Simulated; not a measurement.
**Ge (diamond) as a reference phase**

A reference phase for chemical potentials: Ge (diamond).

Main program and level: unnamed code; plane-wave PAW DFT, r2SCAN; relaxation of a reference phase for chemical potentials; PAW set soft_1.

## 1. The structure

It takes space group Fd-3m (No. 227, cubic). The conventional cell has a = 5.657 Å, b = 5.657 Å, c = 5.657 Å, α = 90.00°, β = 90.00°, γ = 90.00°. Nearest to Ge lie 4 Ge at 2.45 Å.

## 2. Reference phase

Cell and atoms are relaxed together, until forces and stress fall under their thresholds.

File r2scan/input.yaml:

```yaml
crystal:
  lattice:
    - [0.0, 2.828675, 2.828675]
    - [2.828675, 0.0, 2.828675]
    - [2.828675, 2.828675, 0.0]
  atoms:
    - { symbol: Ge, position: [0.0, 0.0, 0.0] }
    - { symbol: Ge, position: [0.25, 0.25, 0.25] }
basis:
  ecutwfc: 500
  xc_grid: 2
hamiltonian:
  xc: r2scan
  pseudopotentials: { kind: paw, paw: { folder: soft_1 } }
kpoints:
  mp_grid: { grid: [12, 12, 12] }
scf:
  occupations: { method: fermi_dirac, width: 0.05 }
  max_iter: 150
output:
  forces: true
  stress: true
relax:
  f_tol: 0.01
  max_steps: 60
  cell: {}
checkpoint:
  write: "../r2scan.run"
  compress: false
  write_wavefunctions: false
  write_every: 100000
```

On the command line:

```console
dft run input.yaml --threads 2 --pin off --max-ram 7536MiB --backend cpu --events-out ev --progress --plain --runs-dir out
```

Numbers of over 12 decimals in the logs are rounded to 6 here.

The program printed:

```text
[... repeated set-up lines and file paths are left out, and long positions are rounded to six places ...]
Engine: dft, aarch64-unknown-linux-gnu
Pseudopotentials: kind: paw
Pseudopotential: Ge, paw, valence charge 14, recommended cutoff 500 eV (meta_gga), soft_1/Ge.paw
Functional definition: r2SCAN
  parameter k0 = 0.174
  parameter k1 = 0.065
  parameter a1 = 4.9479
  exchange = r2scan_x(k0 = k0, k1 = k1, a1 = a1)
  correlation = r2scan_c
Crystal: 2 atoms, lattice volume = 45.267 Å³
Basis set: ecut = 500 eV, 1139 PW (Γ), exchange–correlation on 60×60×60 points (8 copies of the dense FFT grid, shifted against one another)
Bands: 18, of which v1, the nominal top of the filled ones, is band 14 counted from 1 (13 counted from 0)
Symmetry: 48 space group operations
Space group: Fd-3m (ITA 227), of the structure as read, at distance tolerance 3.6e-5 Å
k-points: 72 of 1728
Non-local potential: Ge, projectors of the file, l = 0: 2, l = 1: 2, l = 2: 3, l = 3: 1
PAW form: soft (Blöchl's): semilocal exchange-correlation on the pseudo side does not see the compensation charge
PAW frozen core: Ge, regenerated for the run's functional (the file was generated under x = pbe(κ = 0.804, μ = 0.219515), c = pbe(β = 0.066725))
PAW one-centre angular grid: Ge, 590 points (default); XC on 160 Gauss nodes
Initial density: superposition of atomic densities (chi_scale 0.1, normalization cell)
Initial wavefunctions: pseudopotential atomic-orbital guess
Functional: x = r2scan, c = r2scan; τ floored in thin density (d = 2e-4 eV/Å³)
iter 1 solved again at ethr=1.71e-3 eV; its pass at ethr=3.10e-3 eV (dr2=4.79e-1 eV) is discarded
SCF iter   1: F=—  HF=-8605.758526 eV  |F-HF|=—  |Δ(HF+E_count)|=         —  Δρ=3.76e-2  dr2=4.82e-1  dr2_τ=4.65e-3  ethr=1.71e-3  ⟨swp⟩=1.0  Hψ=7962  notcnv=0
preconditioner: auto → none  [insulator: Δε(μ)=0.168 eV  Ē_g=24.348 eV  σ=0.050 eV  W_gap=0.64  n_scr=14 (ndim 8)  ℏωp=29.2 eV  f_vac=0.000  D(μ)=0.01/eV (n_scr^D=0)  ε∞_Penn≈2.4]
SCF iter   2: F=—  HF=-8605.800026 eV  |F-HF|=—  |Δ(HF+E_count)|=   4.15e-2  Δρ=1.91e-2  dr2=1.03e-1  dr2_τ=6.82e-4  ethr=1.71e-3  ⟨swp⟩=2.1  Hψ=1592  notcnv=0
SCF iter   3: F=—  HF=-8605.831415 eV  |F-HF|=—  |Δ(HF+E_count)|=   3.14e-2  Δρ=3.01e-3  dr2=1.71e-3  dr2_τ=3.42e-5  ethr=3.67e-4  ⟨swp⟩=3.2  Hψ=2603  notcnv=0
SCF iter   4: F=—  HF=-8605.829690 eV  |F-HF|=—  |Δ(HF+E_count)|=   1.73e-3  Δρ=6.44e-4  dr2=7.11e-5  dr2_τ=9.87e-7  ethr=6.09e-6  ⟨swp⟩=2.0  Hψ=2526  notcnv=0
SCF iter   5: F=—  HF=-8605.829722 eV  |F-HF|=—  |Δ(HF+E_count)|=   3.23e-5  Δρ=1.28e-4  dr2=2.99e-6  dr2_τ=5.36e-8  ethr=2.54e-7  ⟨swp⟩=2.0  Hψ=2305  notcnv=0
SCF iter   6: F=-8605.829723 eV  HF=-8605.829723 eV  |F-HF|=4.26e-9  |Δ(HF+E_count)|=   1.01e-6  Δρ=3.71e-6  dr2=1.34e-9  dr2_τ=8.26e-11  ethr=3.57e-10  ⟨swp⟩=3.0  Hψ=5186  notcnv=0
SCF 1 converged in 6 iterations: F = -8605.829723 eV  dr2 = 1.34e-9
  greatest PAW one-centre occupation: 0.998 electrons in one spin orbital (limit 2), on the Ge atom at site 1 (counted from 0), in its partial waves of l = 2
relax step   1: F+E_penalty+E_count = -8605.82972291 eV  Δ(F+E_penalty+E_count) = +0.000e0 eV  max|allowed force component| = 1.388e-17 eV/Å  Δτ_max = 0.0000 Å  P = +0.620 GPa  Ω = 45.267 Å³  (6 SCF iters, dr2 threshold 1.00e-7 eV, accepted)
[... the SCF cycles and remarks between the steps are left out from here to the last step ...]
relax step   2: F+E_penalty+E_count = -8605.83040130 eV  Δ(F+E_penalty+E_count) = -6.784e-4 eV  max|allowed force component| = 3.701e-17 eV/Å  Δτ_max = 0.0000 Å  P = +0.085 GPa  Ω = 45.599 Å³  energy of the carried Pulay correction = -4.904e-5 eV  (4 SCF iters, dr2 threshold 2.00e-7 eV, accepted)
relax step   3: F+E_penalty+E_count = -8605.83040777 eV  Δ(F+E_penalty+E_count) = -6.471e-6 eV  max|allowed force component| = 1.793e-17 eV/Å  Δτ_max = 0.0000 Å  P = +0.001 GPa  Ω = 45.652 Å³  energy of the carried Pulay correction = -5.686e-5 eV  (4 SCF iters, dr2 threshold 1.81e-8 eV, accepted)
Initial wavefunctions: pseudopotential atomic-orbital guess (no wavefunctions were taken with the density)
iter 1 solved again at ethr=7.25e-8 eV; its pass at ethr=3.10e-3 eV (dr2=2.03e-5 eV) is discarded
SCF iter   1: F=—  HF=-8605.830458 eV  |F-HF|=—  |Δ(HF+E_count)|=         —  Δρ=8.27e-6  dr2=3.59e-9  dr2_τ=4.63e-9  ethr=7.25e-8  ⟨swp⟩=2.7  Hψ=9170  notcnv=0
eigensolver tolerance schedule: the retry pair's looser diagonalisation over-reported the residual by 5664.23 of it (diagonalisation noise at 0.15 of the residual, at the tolerance the schedule requests for it); [...]
SCF iter   2: F=—  HF=-8605.830462 eV  |F-HF|=—  |Δ(HF+E_count)|=   3.53e-6  Δρ=4.67e-6  dr2=1.74e-9  dr2_τ=1.30e-9  ethr=1.28e-11  ⟨swp⟩=3.4  Hψ=2951  notcnv=0
SCF iter   3: F=—  HF=-8605.830462 eV  |F-HF|=—  |Δ(HF+E_count)|=   2.36e-8  Δρ=1.53e-6  dr2=8.52e-11  dr2_τ=1.60e-10  ethr=6.23e-12  ⟨swp⟩=2.4  Hψ=2199  notcnv=0
SCF iter   4: F=-8605.830462 eV  HF=-8605.830462 eV  |F-HF|=4.18e-11  |Δ(HF+E_count)|=   3.62e-9  Δρ=2.05e-7  dr2=5.98e-12  dr2_τ=1.44e-12  ethr=1.00e-12  ⟨swp⟩=5.9  Hψ=5656  notcnv=0
SCF 4 converged in 4 iterations: F = -8605.830462 eV  dr2 = 5.98e-12
relax step   4: F+E_penalty+E_count = -8605.83046169 eV  Δ(F+E_penalty+E_count) = -5.392e-5 eV  max|allowed force component| = 4.163e-17 eV/Å  Δτ_max = 0.0000 Å  P = +0.002 GPa  Ω = 45.652 Å³  stress off target by 2.05e-3 GPa  SCF on the basis re-selected at this cell (its energy is not comparable with the rows above)  (4 SCF iters)
basis re-selected at this cell: Δ(F+E_penalty+E_count) = -5.392e-5 eV, ΔP = +0.001 GPa vs the last step (what re-selecting the basis moved, of the pressure what is left beyond the Pulay correction that the steps carried, after the strain that the cell walked [...]
SCF converged after 4 iterations
Free energy (F): -8605.830462 eV
Harris-Foulkes:  -8605.830462 eV  (|F-HF|=4.18e-11)
Internal energy: -8605.830409 eV  (E = F + TS)
E sigma→0 (E₀):  -8605.830435 eV
Entropy (-TS):   -0.000053 eV (-0.026 meV/atom)
Fermi energy:    8.428547 eV
--- Per-component energies (eV) ---
  E_band       = -321.578921
  E_kinetic    = 184.840745
  E_local      = -4514.279086  (includes V_loc(G=0)·N_el)
  E_nonlocal   = 436.659911
  E_hartree    = 2153.236833
  E_xc         = -131.730281
  E_vxc        = -136.642005  (∫ρ·V_xc dr)
  E_paw        = -4052.617716  (= ΣΔE_a)
  E_vpaw       = -605.790172  (= ΣTr[D̂ρ^β])
  E_aug_tail   = -0.000009  (compensation charges beyond the density's cutoff)
  E_vtau       = 7.157959  (kinetic-family band-sum trace: ∫τ·v_τ [+ j·A + Jᵃ·Aᵃ] dr)
  E_ewald      = -2679.769286
  E_core_change = -2.171521  (= ΣΔE_core)
  E_smearing   = -0.000053  (= −TS)
  E_closure    = -0.000000  (closes the sum)
  Σ components = -8605.830462   (vs F -8605.830462, Δ=0.00e0)
--- Forces (eV/Å), atoms counted from 1 ---
  atom   1  Ge     0.00000000     0.00000000    -0.00000000
  atom   2  Ge     0.00000000    -0.00000000     0.00000000
  max |Σ_I F_I| component: 8.33e-17 eV/Å
--- Stress (GPa, compression-positive) ---
        0.002046      -0.000000      -0.000000
       -0.000000       0.002046       0.000000
       -0.000000      -0.000000       0.002046
  P = ⅓ Tr σ = 0.0020 GPa (0.020 kbar)
--- Relaxed structure (3 steps of the walk, 3 accepted, 1 SCFs on fresh bases) ---
  F+E_penalty+E_count = -8605.83046169 eV   max|allowed force component| = 4.163e-17 eV/Å   (the final SCF, on the basis selected at the relaxed cell)
  cell:  # Å, volume = 45.6524 Å³
    - [0, 2.836685, 2.836685]
    - [2.836685, 0, 2.836685]
    - [2.836685, 2.836685, 0]
  atoms:
    - { symbol: Ge, position: [0, 0, 0] }
    - { symbol: Ge, position: [0.25, 0.25, 0.25] }
```

Elapsed: 12 s, on 2 threads of Arm Neoverse V2, shared host; peak memory 0.36 GiB.

The steps of the relaxation:

| step | energy less that of the first step (eV) | largest force component (eV/Å) | pressure (GPa) | volume (Å³) |
| --- | --- | --- | --- | --- |
| 1 | 0.0000 | 0.0000 | 0.62 | 45.27 |
| 2 | -0.0007 | 0.0000 | 0.09 | 45.60 |
| 3 | -0.0007 | 0.0000 | 0.00 | 45.65 |
| 4* | -0.0007 | 0.0000 | 0.00 | 45.65 |

Relaxation steps marked * repeat the geometry before them on a plane-wave basis chosen anew for their cell, so energy and pressure can jump there.

Forces are held to the 48 operations that the run works with; a distortion that breaks them can't arise in this run.

| conventional cell, symmetrised | before | after | change |
| --- | --- | --- | --- |
| a (Å) | 5.657 | 5.673 | +0.3 % |
| b (Å) | 5.657 | 5.673 | +0.3 % |
| c (Å) | 5.657 | 5.673 | +0.3 % |
| volume (Å³/atom) | 22.63 | 22.83 | +0.9 % |

Final coordinates:

```
Ge
1.0
     0.00000    2.83669    2.83669
     2.83669    0.00000    2.83669
     2.83669    2.83669    0.00000
Ge
2
Direct
  0.00000 0.00000 0.00000
  0.25000 0.25000 0.25000
```

Numbers from this step:

| Property | Result |
| --- | --- |
| energy per atom on the program's zero | -4302.9152 eV |

The relaxation ends with a pressure of 0.00 GPa.

## 3. What came out

```json
{
  "volume per atom, start and end": "22.63 and 22.83 Å³",
  "cell vectors at the end, lengths": "4.012, 4.012, 4.012 Å"
}
```

The cell grew by 0.9 % in volume. The energy per atom is on the program's own zero and has a meaning only in differences between runs alike.

[Logs are printed without paths, hosts, clocks, repeated set-up lines and the standing remarks that a program may print on its own settings, such as how far it seeks lower states.]

[Elemental Th, Pa, Ac and Ra were run at their measured lattice, without relaxation.]

[Hosts, paths, dates, database ids (printed as entryN), source tags and the programs' standing remarks are cut or masked in the printed files.]
